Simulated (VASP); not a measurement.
# KCl: extrapolating the G₀W₀ gap to a larger run and to the complete basis

I have G₀W₀ gaps on LDA for rock-salt KCl at two basis sizes, and they still differ by more than I would like. Before relying on a larger and much more expensive run, I want to know what it should give, and how much gap would still be missing after it. The position of the valence top matters too, since band offsets and ionisation energies depend on it.

## Why the error should go as 1/N

High empty states have so much kinetic energy that the crystal potential hardly matters, so I count them as free-electron states. For a cell of volume V, the number of bands up to energy E is

N = (V/6π²) (2mE/ħ²)^(3/2)

The slowly converging part of the self-energy is the Coulomb hole, which comes from the screened part of the interaction, W − v = vχv. Each v gives 1/G². Pushing an electron to a large wavenumber G costs an energy proportional to G², so the response χ falls as n/G², where n is the electron density. The product falls as 1/G⁶. I use this form for everything beyond the cutoff G_c, and the missing terms add up to

∫ G² dG / G⁶ = 1/(3G_c³), taken from G_c to ∞

Since E_c ∝ G_c², the error goes as E_c^(−3/2). If the highest band energy rises in proportion to the screening cutoff, that is 1/N:

E_g(N) = E_g,∞ + b/N

Δ_v(N) = Δ_v,∞ + b_v/N

The missing Coulomb-hole energy is negative, so a truncated run puts each level too high and b_v should be positive. The coefficient grows with the density that a state samples. The valence top is made of compact Cl 3p states, while the conduction bottom is spread out. I therefore expect the valence top to sink faster and the gap to open as N grows.

## The two runs

Starting structures for one or more of the runs came from the Crystallography Open Database. Both band edges lie at Γ, which is on the mesh.

| quantity | symbol | value | unit | origin |
| --- | --- | --- | --- | --- |
| k-point mesh of the calculation | k | 3×3×3 | – | setting of the run |
| band edges on the mesh: valence top, conduction bottom (fractional k); the true edges may lie off the mesh | k_v, k_c | (0, 0, 0), (0, 0, 0) | – | computed [1] |
| Kohn-Sham gap on the mesh | E_g^KS | 4.770 | eV | computed [1] |
| bands, run 1 | N_1 | 144 | – | setting of the run |
| screening cutoff, run 1 | E^χ_1 | 100 | eV | setting of the run |
| quasiparticle gap on the mesh, run 1 | E(g,1) | 7.716 | eV | computed [1] |
| shift of the valence top, run 1 | Δ(v,1) | −1.727 | eV | computed [1] |
| bands, run 2 | N_2 | 288 | – | setting of the run |
| screening cutoff, run 2 | E^χ_2 | 160 | eV | setting of the run |
| quasiparticle gap on the mesh, run 2 | E(g,2) | 7.887 | eV | computed [1] |
| shift of the valence top, run 2 | Δ(v,2) | −1.949 | eV | computed [1] |
| bands, run 3 | N_3 | 524 | – | setting of the run |
| screening cutoff, run 3 | E^χ_3 | 240 | eV | setting of the run |

[1] Computed: VASP 6.6.1, plane waves and PAW, G0W0 on LDA.

The law needs bands and cutoff to rise together; raising one alone gives a false plateau. From run 1 to run 2 the cutoff grows by a factor of 1.6, whose 3/2 power is about 2, and the bands double. The pair is balanced.

The change of the variable is

δx = 1/N₁ − 1/N₂ = 1/144 − 1/288 = 0.003472

For the gap this gives

b = (E_g,1 − E_g,2)/δx = (7.716 − 7.887) eV / 0.003472 = −49.3 eV

E_g,∞ = E_g,2 − b/N₂ = 7.887 eV + 49.3 eV/288 = 8.058 eV

Because N₂ is exactly twice N₁, 1/N₂ equals δx and the limit reduces to 2E_g,2 − E_g,1. The step still to come is as large as the step already made.

For the valence top,

b_v = (Δ_v,1 − Δ_v,2)/δx = (−1.727 + 1.949) eV / 0.003472 = 63.9 eV

Δ_v,∞ = Δ_v,2 − b_v/N₂ = −1.949 eV − 63.9 eV/288 = −2.17 eV

Both signs are as expected. The share of the valence drift left in the gap is

|b/b_v| = 49.3/63.9 = 0.77

so only about a quarter cancels against the conduction edge.

For the third run, with 524 bands,

E_g,3 = E_g,∞ + b/N₃ = 8.058 eV − 49.3 eV/524 = 7.964 eV

Δ_v,3 = Δ_v,∞ + b_v/N₃ = −2.17 eV + 63.9 eV/524 = −2.05 eV

The gap should therefore open from run 2 by

δ = E_g,3 − E_g,2 = 7.964 eV − 7.887 eV = 0.077 eV

## Against the third run

| quantity | this estimate | held against | unit | estimate less reference |
| --- | --- | --- | --- | --- |
| gap, against run 3 | 7.964 | 7.982 (a) | eV | −0.018 |
| change from run 2 | 0.077 | 0.095 (a) | eV | −0.0180 |
| valence shift of run 3 | −2.05 | −2.09 (a) | eV | +0.040 |

(a) Full calculation, as in [1].

The reference is the same method in a larger basis, so this tests the extrapolation and not G₀W₀ itself. The predicted gap is only 0.018 eV low, but the fairer measure is the change from run 2, of which the law misses about a fifth. The valence top does worse: it is predicted 0.04 eV too high. The conduction edge must then be about 0.02 eV too high as well, and roughly half of the valence error cancels in the gap.

The three gaps show that the slope in 1/N is still growing, so run 1 lies short of the asymptotic range. A plausible reason is that its 100 eV screening cutoff is too low to resolve the density peaks around the ions. The Coulomb hole then feels a smoothed density, and the coefficient comes out too small for both edges. The wave-function cutoff, held at 300 eV in all three runs, may also bend the line; I cannot give the sign of that effect.

## What limits the answer

The limiting input is the gap of run 1. An error in it passes to the complete-basis limit at full size with opposite sign, and to the run 3 prediction at a little under half size. To bring the prediction onto run 3, the run 1 gap would have to be about 0.04 eV lower. The limit would then rise by the same amount.

I therefore take about 8.1 eV for the complete basis, so roughly 0.1 eV of gap is still missing after run 3. Both figures would be somewhat larger if the slope is still growing beyond run 3. That value belongs to these potentials and to the 3×3×3 mesh. A mesh error common to all three runs drops out of the predicted change but stays in the limit.

Measured cost of this study's runs, whether or not they are used above (VASP, KCl, 2 atoms), all on 4 MPI ranks of AMD EPYC 7R13 (Zen 3), shared host:

| run | level | k-mesh | cutoff | bands | screening cutoff | runs | wall time |
| --- | --- | --- | --- | --- | --- | --- | --- |
| relaxation of atoms | LDA | 6×6×6 | 350 eV | – | – | 1 | 5.8 s |
| SCF and bands | LDA | 6×6×6 to 8×8×8 | 350 eV | – | – | 3 | 30 to 35 s each |
| SCF and bands | PBE | 6×6×6 | 350 eV | – | – | 1 | 35 s |
| SCF and bands | r2SCAN | 6×6×6 | 350 eV | – | – | 1 | 2 min |
| cell relaxation | LDA | 6×6×6 | 450 eV | – | – | 2 | 8 to 25 s each |
| SCF | LDA | 3×3×3 to 4×4×4 | 300 eV to 350 eV | – | – | 3 | 2.8 to 4.6 s each |
| SCF and bands | HSE06 | 4×4×4 | 350 eV | – | – | 1 | 10 min |
| SCF and bands | PBE0 | 4×4×4 | 350 eV | – | – | 1 | 8.3 min |
| SCF and bands | – | 4×4×4 | 350 eV | – | – | 1 | 7.4 min |
| empty bands | LDA | 3×3×3 | 300 eV | – | – | 3 | 4 to 6.4 s each |
| G0W0 | LDA | 3×3×3 | 300 eV | 144 to 524 | 100 eV to 240 eV | 3 | 15 s to 2.3 min each |

Each time is that of one step. Some steps read the files of earlier runs, which need not all be listed here.
